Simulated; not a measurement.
# Molecular dynamics of void in Rb2H4Pd (98 atoms)

How do the atoms of void in Rb2H4Pd (98 atoms) move, and what local order do they keep?

Program: an electronic-structure code. Level of theory: Kohn-Sham DFT, PBE, PAW (set soft_2), plane waves. Results are calculated unless marked as measured.

## (1) The structure

The cell holds 98 atoms: 28 Rb, 56 H and 14 Pd. Its edges and angles: a = 11.654 Å, b = 11.654 Å, c = 16.990 Å, α = 90.0°, β = 90.0°, γ = 90.0°. It derives from Rb2H4Pd (P4_2/mnm, COD entry), repeated 2×2×2. P4_2/mnm (COD entry) Rb2H4Pd (cell 5.827, 5.827, 8.495, 90, 90, 90), 2 x 2 x 2 conventional cells, the 4 Rb, 8 H, 2 Pd nearest the centre removed; not relaxed, displaced by a Gaussian of 0.02 Å. Nearest the centre at fractional (0.520, 0.540, 0.507): Rb44 at 3.77 Å, Rb31 at 3.90 Å, Rb68 at 3.92 Å, Rb55 at 4.05 Å, H73 at 4.69 Å, H48 at 4.74 Å, H37 at 4.81 Å, H74 at 4.92 Å.

Limits known from the start: Sampling is at Γ alone, for a cell whose shortest periodic width is 12 Å.

## (2) Single point at the start

A single point comes first, to see the forces before anything moves.

input.yaml reads:

```yaml
crystal:
  lattice:
    - [11.654, 0.0, 0.0]
    - [0.0, 11.654, 0.0]
    - [0.0, 0.0, 16.99]
  atoms:
    - { symbol: Rb, position: [0.00128, 0.24726, 0.12611] }
    - { symbol: Rb, position: [0.00134, 0.25298, 0.37446] }
    - { symbol: Rb, position: [0.25251, 0.99611, 0.12547] }
    - { symbol: Rb, position: [0.24849, 0.00196, 0.37463], spin: 0.6 }
    - { symbol: H, position: [0.09745, 0.1008, 0.9978] }
    - { symbol: H, position: [0.40203, 0.398, 0.00056] }
    - { symbol: H, position: [0.14726, 0.35399, 0.24973] }
    - { symbol: H, position: [0.35082, 0.14734, 0.25091] }
    - { symbol: H, position: [0.99907, 0.00138, 0.09895] }
    - { symbol: H, position: [0.25372, 0.24932, 0.34736] }
    - { symbol: H, position: [0.25083, 0.24841, 0.152] }
    - { symbol: H, position: [0.99788, 0.99956, 0.40003] }
    - { symbol: Pd, position: [0.99982, 0.00301, 0.99735] }
    - { symbol: Pd, position: [0.24958, 0.24865, 0.24794] }
    - { symbol: Rb, position: [0.99805, 0.2503, 0.62574] }
    - { symbol: Rb, position: [0.99947, 0.24459, 0.87469] }
    - { symbol: Rb, position: [0.25035, 0.99684, 0.62629], spin: 0.6 }
    - { symbol: Rb, position: [0.25035, 0.00017, 0.87488] }
    - { symbol: H, position: [0.09956, 0.10093, 0.49973] }
    - { symbol: H, position: [0.14795, 0.34998, 0.75154] }
    - { symbol: H, position: [0.35151, 0.15026, 0.74745] }
    - { symbol: H, position: [0.99768, 0.99906, 0.59993] }
    - { symbol: H, position: [0.24828, 0.24949, 0.84847] }
    - { symbol: H, position: [0.25091, 0.24857, 0.65357] }
    - { symbol: H, position: [0.99966, 0.00054, 0.90203] }
    - { symbol: Pd, position: [0.00349, 0.00102, 0.49909] }
    - { symbol: Pd, position: [0.25042, 0.24999, 0.74986] }
    - { symbol: Rb, position: [0.99608, 0.74748, 0.12497] }
    - { symbol: Rb, position: [0.99915, 0.75009, 0.3745], spin: 0.6 }
    - { symbol: Rb, position: [0.25306, 0.50013, 0.12528] }
    - { symbol: Rb, position: [0.24972, 0.49805, 0.37498], spin: 0.6 }
    - { symbol: H, position: [0.10169, 0.60044, 0.99986] }
    - { symbol: H, position: [0.39756, 0.8952, 0.99995] }
    - { symbol: H, position: [0.14894, 0.85044, 0.24807] }
    - { symbol: H, position: [0.35352, 0.65115, 0.24823] }
    - { symbol: H, position: [0.00257, 0.501, 0.09966] }
    - { symbol: H, position: [0.2508, 0.74935, 0.34874] }
    - { symbol: H, position: [0.25242, 0.75083, 0.15053] }
    - { symbol: H, position: [0.99977, 0.50211, 0.40178] }
    - { symbol: Pd, position: [0.99755, 0.49942, 0.001] }
    - { symbol: Pd, position: [0.24863, 0.7523, 0.24886] }
    - { symbol: Rb, position: [0.00041, 0.75008, 0.62467], spin: 0.6 }
    - { symbol: Rb, position: [0.00055, 0.74919, 0.87434] }
    - { symbol: Rb, position: [0.24999, 0.50166, 0.62581], spin: 0.6 }
    - { symbol: Rb, position: [0.25204, 0.49862, 0.87619] }
    - { symbol: H, position: [0.09812, 0.60511, 0.50122] }
    - { symbol: H, position: [0.14671, 0.85118, 0.74789] }
    - { symbol: H, position: [0.35006, 0.64704, 0.74968] }
    - { symbol: H, position: [0.99775, 0.49868, 0.6012] }
    - { symbol: H, position: [0.25315, 0.75186, 0.85] }
    - { symbol: H, position: [0.99928, 0.49946, 0.90007] }
    - { symbol: Pd, position: [0.00129, 0.49983, 0.5009] }
    - { symbol: Pd, position: [0.25207, 0.74976, 0.74829], spin: 0.6 }
    - { symbol: Rb, position: [0.50124, 0.25109, 0.12617] }
    - { symbol: Rb, position: [0.50091, 0.25033, 0.37609], spin: 0.6 }
    - { symbol: Rb, position: [0.75295, 0.99927, 0.12625] }
    - { symbol: Rb, position: [0.74924, 0.99848, 0.3749], spin: 0.6 }
    - { symbol: H, position: [0.59989, 0.10277, 0.00127] }
    - { symbol: H, position: [0.90204, 0.40016, 0.99867] }
    - { symbol: H, position: [0.6465, 0.3496, 0.25151] }
    - { symbol: H, position: [0.84823, 0.14823, 0.24854] }
    - { symbol: H, position: [0.49916, 0.99849, 0.09932] }
    - { symbol: H, position: [0.75297, 0.2517, 0.34933] }
    - { symbol: H, position: [0.75343, 0.25017, 0.15102] }
    - { symbol: H, position: [0.49867, 0.00118, 0.39994] }
    - { symbol: Pd, position: [0.49811, 0.00212, 0.00127] }
    - { symbol: Pd, position: [0.75098, 0.24676, 0.24942] }
    - { symbol: Rb, position: [0.49835, 0.25131, 0.62509], spin: 0.6 }
    - { symbol: Rb, position: [0.49865, 0.24926, 0.87365] }
    - { symbol: Rb, position: [0.75176, 0.99912, 0.62402], spin: 0.6 }
    - { symbol: Rb, position: [0.74914, 0.99919, 0.87735] }
    - { symbol: H, position: [0.59957, 0.10272, 0.49901] }
    - { symbol: H, position: [0.89778, 0.40067, 0.50235] }
    - { symbol: H, position: [0.64936, 0.34868, 0.74999] }
    - { symbol: H, position: [0.84671, 0.14797, 0.75105] }
    - { symbol: H, position: [0.50138, 0.99964, 0.59801] }
    - { symbol: H, position: [0.74817, 0.25268, 0.84734] }
    - { symbol: H, position: [0.75157, 0.24873, 0.65265] }
    [... 14 atom lines left out ...]
    - { symbol: H, position: [0.8997, 0.89867, 0.499] }
    - { symbol: H, position: [0.64898, 0.85328, 0.75167] }
    - { symbol: H, position: [0.85066, 0.64491, 0.75033] }
    - { symbol: H, position: [0.75148, 0.74909, 0.84977] }
    - { symbol: H, position: [0.50194, 0.50171, 0.90102] }
    - { symbol: Pd, position: [0.75148, 0.75101, 0.75007], spin: 0.6 }
magnetization:
  spin_polarized: true
kpoints:
  mp_grid: { grid: [1, 1, 1] }
hamiltonian:
  xc: pbe
scf:
  occupations: { method: fermi_dirac, width: 0.025 }
  lower_state_search: "off"
output:
  forces: true
```

On the command line:

```
$ dft run input.yaml --threads 4 --pin off --max-ram 8192MiB --backend cpu --events-out ev --progress --plain --runs-dir out
```

Numbers of over 12 decimals in the logs are rounded to 6 here.

What it wrote:

```text
Engine: dft, aarch64-unknown-linux-gnu
Pseudopotentials: kind: paw
Pseudopotential: Rb, paw, valence charge 9, recommended cutoff 420 eV (normal), Rb.paw
Pseudopotential: H, paw, valence charge 1, recommended cutoff 420 eV (normal), H.paw
Pseudopotential: Pd, paw, valence charge 18, recommended cutoff 420 eV (normal), Pd.paw
[... 5 lines on functional and potentials left out ...]
Crystal: 98 atoms, lattice volume = 2307.509 Å³
Basis set: ecut = 420 eV, 45241 PW (Γ), exchange–correlation on 160×160×240 points (8 copies of the dense FFT grid, shifted against one another)
Bands: 382, of which v1, the nominal top of the filled ones, is band 280 counted from 1 (279 counted from 0)
Symmetry: 1 space group operations
Space group: P1 (ITA 1), of the structure as read, at distance tolerance 1.3e-4 Å
Magnetic group: BNS 1.1 (UNI 1), of the structure as read, at distance tolerance 1.3e-4 Å
k-points: 1
[... 7 lines on functional and potentials left out ...]
Initial density: superposition of atomic densities (chi_scale 0.1, normalization cell, long waves kept (reshape's long-wave potential 0.28 eV rms))
Starting moments: Σ|m| = 7.8 μB on 13 of 98 sites
Initial wavefunctions: pseudopotential atomic-orbital guess
Functional: x = pbe(κ = 0.804, μ = 0.219515), c = pbe(β = 0.066725)
SCF iter   1: F=—  HF=-190324.713493 eV  |F-HF|=—  |Δ(HF+E_count)|=         —  Δρ=1.40e-1 (↑1.40e-1 ↓1.36e-1)  dr2=3.66e3  dr2_m=1.23e0  M=2.491 μB ∫|m|=3.067 μB  β_m=0.30  ethr=3.10e-3  ⟨swp⟩=9.0  Hψ=4033  notcnv=0  defer=44
preconditioner: auto → Kerker (q_TF=auto, 2.155 Å⁻¹)  [metal: Δε(μ)=0.011 eV  Ē_g=5.222 eV  σ=0.025 eV  W_gap=0.11  n_scr=374 (ndim 8)  ℏωp=11.6 eV  f_vac=0.103  D(μ)=103.76/eV (n_scr^D=918)]
spin=Collinear: Kerker preconditioning applied to the charge; magnetization (m = ρ↑ − ρ↓) channel mixes plain (no charge-response kernel on spin).
SCF iter   2: F=—  HF=-190024.545035 eV  |F-HF|=—  |Δ(HF+E_count)|=    3.00e2  Δρ=3.23e-2 (↑2.75e-2 ↓3.23e-2)  dr2=7.21e1  dr2_m=8.83e-1  M=0.000 μB ∫|m|=0.442 μB  β_m=0.30  ethr=3.10e-3  ⟨swp⟩=7.0  Hψ=3180  notcnv=0  defer=145
preconditioner: auto → Resta (q_TF=auto, 2.155 Å⁻¹)  ε∞=2.9  [insulator: Δε(μ)=1.312 eV  Ē_g=11.115 eV  σ=0.025 eV  W_gap=1.00  n_scr=374 (ndim 8)  ℏωp=15.3 eV  f_vac=0.108  D(μ)=0.00/eV (n_scr^D=0)  ε∞_Penn≈2.9]
spin=Collinear: Resta preconditioning applied to the charge; magnetization (m = ρ↑ − ρ↓) channel mixes plain (no charge-response kernel on spin).
SCF iter   3: F=—  HF=-190013.302406 eV  |F-HF|=—  |Δ(HF+E_count)|=    1.12e1  Δρ=1.84e-2 (↑1.58e-2 ↓1.84e-2)  dr2=2.30e1  dr2_m=4.39e-1  M=0.024 μB ∫|m|=0.375 μB  β_m=0.30  ethr=3.10e-3  ⟨swp⟩=3.0  Hψ=1455  notcnv=0  defer=195
SCF iter   4: F=—  HF=-190013.405795 eV  |F-HF|=—  |Δ(HF+E_count)|=   1.03e-1  Δρ=1.21e-2 (↑1.11e-2 ↓1.21e-2)  dr2=4.39e1  dr2_m=2.10e-1  M=0.365 μB ∫|m|=0.500 μB  β_m=0.30  ethr=3.10e-3  ⟨swp⟩=3.0  Hψ=1440  notcnv=0  defer=186
SCF iter   5: F=—  HF=-190010.775319 eV  |F-HF|=—  |Δ(HF+E_count)|=    2.63e0  Δρ=6.92e-3 (↑6.72e-3 ↓6.92e-3)  dr2=7.53e0  dr2_m=1.04e-1  M=0.566 μB ∫|m|=0.661 μB  β_m=0.30  ethr=3.10e-3  ⟨swp⟩=3.0  Hψ=620  notcnv=0  defer=186
SCF iter   6: F=—  HF=-190011.073836 eV  |F-HF|=—  |Δ(HF+E_count)|=   2.99e-1  Δρ=6.05e-3 (↑6.05e-3 ↓5.46e-3)  dr2=7.62e0  dr2_m=7.38e-2  M=0.002 μB ∫|m|=0.191 μB  β_m=0.30  ethr=1.34e-3  ⟨swp⟩=3.0  Hψ=1120  notcnv=0  defer=186
SCF iter   7: F=—  HF=-190011.005027 eV  |F-HF|=—  |Δ(HF+E_count)|=   6.88e-2  Δρ=4.55e-3 (↑4.55e-3 ↓3.88e-3)  dr2=5.78e0  dr2_m=3.83e-2  M=0.001 μB ∫|m|=0.162 μB  β_m=0.30  ethr=1.34e-3  ⟨swp⟩=2.5  Hψ=748  notcnv=0  defer=186
Mixer restart at iter 7: flushing history
spin-set hold released at iteration 7 (site moments contracting): the magnetisation degrees of freedom join the quasi-Newton model from the next iteration; the mixer history was flushed
SCF iter   8: F=—  HF=-190011.126255 eV  |F-HF|=—  |Δ(HF+E_count)|=   1.21e-1  Δρ=5.02e-3 (↑4.85e-3 ↓5.02e-3)  dr2=8.01e0  dr2_m=1.76e-2  M=0.207 μB ∫|m|=0.385 μB  β_m=0.21  ethr=1.03e-3  ⟨swp⟩=2.5  Hψ=948  notcnv=0  defer=186
SCF iter   9: F=—  HF=-190010.611829 eV  |F-HF|=—  |Δ(HF+E_count)|=   5.14e-1  Δρ=1.62e-3 (↑1.62e-3 ↓1.56e-3)  dr2=4.22e-1  dr2_m=1.52e-2  M=0.126 μB ∫|m|=0.411 μB  β_m=0.44  ethr=1.03e-3  ⟨swp⟩=2.0  Hψ=894  notcnv=0  defer=186
[...]
SCF iter  23: F=—  HF=-190011.002525 eV  |F-HF|=—  |Δ(HF+E_count)|=   1.10e-4  Δρ=5.07e-5 (↑5.07e-5 ↓1.36e-5)  dr2=2.56e-4  dr2_m=1.42e-5  M=-0.000 μB ∫|m|=2.401 μB  β_m=0.55  ethr=1.37e-7  ⟨swp⟩=2.0  Hψ=1079  notcnv=0  defer=186
SCF iter  24: F=—  HF=-190011.002481 eV  |F-HF|=—  |Δ(HF+E_count)|=   4.39e-5  Δρ=1.39e-5 (↑1.39e-5 ↓1.04e-5)  dr2=2.00e-5  dr2_m=5.76e-7  M=-0.000 μB ∫|m|=2.409 μB  β_m=0.50  ethr=4.58e-8  ⟨swp⟩=2.0  Hψ=802  notcnv=0  defer=186
SCF iter  25: F=—  HF=-190011.004724 eV  |F-HF|=—  |Δ(HF+E_count)|=   2.24e-3  Δρ=6.07e-6 (↑6.07e-6 ↓4.02e-6)  dr2=2.92e-6  dr2_m=2.46e-7  M=-0.000 μB ∫|m|=2.409 μB  β_m=0.53  ethr=3.57e-9  ⟨swp⟩=2.0  Hψ=1206  notcnv=0  defer=186
SCF iter  26: F=—  HF=-190011.004725 eV  |F-HF|=—  |Δ(HF+E_count)|=   8.92e-7  Δρ=4.27e-6 (↑4.27e-6 ↓2.14e-6)  dr2=1.24e-6  dr2_m=1.52e-7  M=-0.000 μB ∫|m|=2.409 μB  β_m=0.71  ethr=5.22e-10  ⟨swp⟩=2.0  Hψ=1018  notcnv=0  defer=186
SCF iter  27: F=—  HF=-190011.004726 eV  |F-HF|=—  |Δ(HF+E_count)|=   6.80e-7  Δρ=3.26e-6 (↑3.26e-6 ↓1.47e-6)  dr2=9.49e-7  dr2_m=6.21e-8  M=-0.000 μB ∫|m|=2.409 μB  β_m=0.65  ethr=2.21e-10  ⟨swp⟩=3.0  Hψ=807  notcnv=0  defer=186
iter 28 did not close the SCF: its close was put off for a magnetic moment that had not settled (scf_convergence_deferred on its scf_iter line)
SCF iter  28: F=-190011.004726 eV  HF=-190011.004726 eV  |F-HF|=1.49e-8  |Δ(HF+E_count)|=   7.82e-8  Δρ=1.06e-6 (↑1.06e-6 ↓6.12e-7)  dr2=8.81e-8  dr2_m=7.95e-9  M=-0.000 μB ∫|m|=2.409 μB  β_m=0.61  ethr=1.79e-11  ⟨swp⟩=2.0  Hψ=2117  notcnv=0
iter 29 did not close the SCF: its close was put off for a magnetic moment that had not settled (scf_convergence_deferred on its scf_iter line)
SCF iter  29: F=-190011.004726 eV  HF=-190011.004726 eV  |F-HF|=2.24e-8  |Δ(HF+E_count)|=   3.61e-8  Δρ=5.78e-7 (↑5.78e-7 ↓3.76e-7)  dr2=3.94e-8  dr2_m=9.81e-10  M=-0.000 μB ∫|m|=2.409 μB  β_m=0.56  ethr=1.57e-11  ⟨swp⟩=2.0  Hψ=2167  notcnv=0
SCF iter  30: F=-190011.004726 eV  HF=-190011.004726 eV  |F-HF|=3.17e-9  |Δ(HF+E_count)|=   5.41e-9  Δρ=2.99e-7 (↑2.99e-7 ↓1.61e-7)  dr2=8.49e-9  dr2_m=4.30e-10  M=-0.000 μB ∫|m|=2.409 μB  ethr=7.04e-12  ⟨swp⟩=1.5  Hψ=1724  notcnv=0
WARN: the net moment that the starting moments add up to was not kept: the SCF closed with a net magnetisation of 4.5e-4 μB in size, at most 0.1 of the 7.8 μB that the starting moments add up to as vectors. Its absolute magnetisation is 2.5e0 μB, [...]
SCF 1 converged in 30 iterations: F = -190011.004726 eV  dr2 = 8.49e-9
  greatest PAW one-centre occupation: 0.999 electrons in one spin orbital (limit 2), on the Pd atom at site 52 (counted from 0), in its partial waves of l = 0
SCF converged after 30 iterations
Magnetization: -0.0005 μB (279.9998 up, 280.0002 down)
Absolute magnetization: 2.4093 μB (∫|ρ↑−ρ↓|, with the PAW one-centre terms)
Spin contamination: 1.0495 ħ² per cell (⟨S²⟩ above its minimum at these occupations)
Per-site moments (μB) at R_I (Å): [(-2.0747709046889256e-5, 1.197288), (-1.9711125107974143e-5, 1.206918), (3.5711990103741606e-5, 1.192137), (-0.00445247, 1.204650), (0.000233347, 0.664290), [...]
Free energy (F): -190011.004726 eV
Harris-Foulkes:  -190011.004726 eV  (|F-HF|=3.17e-9)
Internal energy: -190010.994020 eV  (E = F + TS)
E sigma→0 (E₀):  -190010.999373 eV
Entropy (-TS):   -0.010706 eV (-0.109 meV/atom)
Fermi energy:    3.074681 eV
--- Per-component energies (eV) ---
  E_band       = -8796.736310
  E_kinetic    = 13339.010171
  E_local      = -82039.380372  (includes V_loc(G=0)·N_el)
  E_nonlocal   = 7933.009585
  E_hartree    = 32547.955379
  E_xc         = -6530.541871
  E_vxc        = -7456.290874  (∫ρ·V_xc dr)
  E_paw        = -125822.487795  (= ΣΔE_a)
  E_vpaw       = -5668.935502  (= ΣTr[D̂ρ^β])
  E_aug_tail   = -0.060384  (compensation charges beyond the density's cutoff)
  E_ewald      = -29438.498732
  E_smearing   = -0.010706  (= −TS)
  E_closure    = -0.000000  (closes the sum)
  Σ components = -190011.004726   (vs F -190011.004726, Δ=0.00e0)
--- Forces (eV/Å), atoms counted from 1 ---
  atom   1  Rb    -0.06767850     0.07825134     0.01735105
  atom   2  Rb    -0.29926584     0.19392824     0.01804429
  atom   3  Rb    -0.05193620     0.02160507     0.00140338
  atom   4  Rb     0.28187884    -0.23358948    -0.10907297
  atom   5  H      0.30277850     0.26944750    -0.02270727
  atom   6  H     -0.11761321    -0.14353572    -0.04123752
  atom   7  H      0.36903055    -0.35531420    -0.09045675
  atom   8  H     -0.21689556     0.21158672    -0.12954220
  atom   9  H      0.05207122     0.03571404    -0.57906400
  atom  10  H     -0.00998060     0.05903351    -0.13633990
  atom  11  H     -0.04142407    -0.03741305    -0.12266513
  atom  12  H      0.15833135     0.06526597     0.42204889
  atom  13  Pd    -0.49074201    -0.72285667     0.95707010
  atom  14  Pd     0.06250594     0.30592879     0.67832459
[...]
atom  97  H     -0.03729303    -0.11284659     0.29757515
  atom  98  Pd    -0.13355102    -0.19423593     1.45311475
  max |Σ_I F_I| component: 1.61e-5 eV/Å
```

Elapsed: 96 s, on 4 threads of Arm Neoverse V2, shared host; peak memory 4.5 GiB; 6.3 min of CPU time.

The column dr2 measures how far the density is from self-consistency, as an energy; F and HF (Harris–Foulkes) agree once it is small.

The program notes that starting moments were not kept.

Read from the output:

| Quantity | Value |
| --- | --- |
| free energy | -190011.0047 eV |
| free energy per atom | -1938.8878 eV/atom |
| SCF cycles | 30 |
| r.m.s. force component | 0.3101 eV/Å |
| longest force | 1.612 eV/Å |
| Fermi energy | 3.075 eV |
| absolute moment | 2.409 μB |

The r.m.s. force component of 0.31 eV/Å sets the starting point.

Neighbours are counted within 3.43 Å (H-Rb), 2.12 Å (H-Pd).

Length of the force by element and coordination:

```csv
element,coordination,atoms,mean length of the force (eV/Å),spread,least,most
H,all,56,0.379,0.282,0.0517,1.61
H,3,3,0.354,0.0809,0.288,0.468
H,4,14,0.338,0.136,0.104,0.569
H,5,39,0.396,0.325,0.0517,1.61
Pd,all,14,0.905,0.383,0.272,1.58
Pd,3,3,1.40,0.181,1.16,1.58
Pd,4,11,0.769,0.303,0.272,1.30
Rb,all,28,0.249,0.133,0.0334,0.532
Rb,5,1,0.293,0,0.293,0.293
Rb,6,5,0.393,0.110,0.262,0.532
Rb,7,4,0.343,0.0603,0.241,0.392
Rb,8,18,0.185,0.107,0.0334,0.361
```

(Continued in part 2 of 3.)

[Logs are printed without paths, hosts, clocks, repeated set-up lines and the standing remarks that a program may print on its own settings, such as how far it seeks lower states.]

[Hosts, paths, dates, database ids (printed as entryN), source tags and the programs' standing remarks are cut or masked in the printed files.]
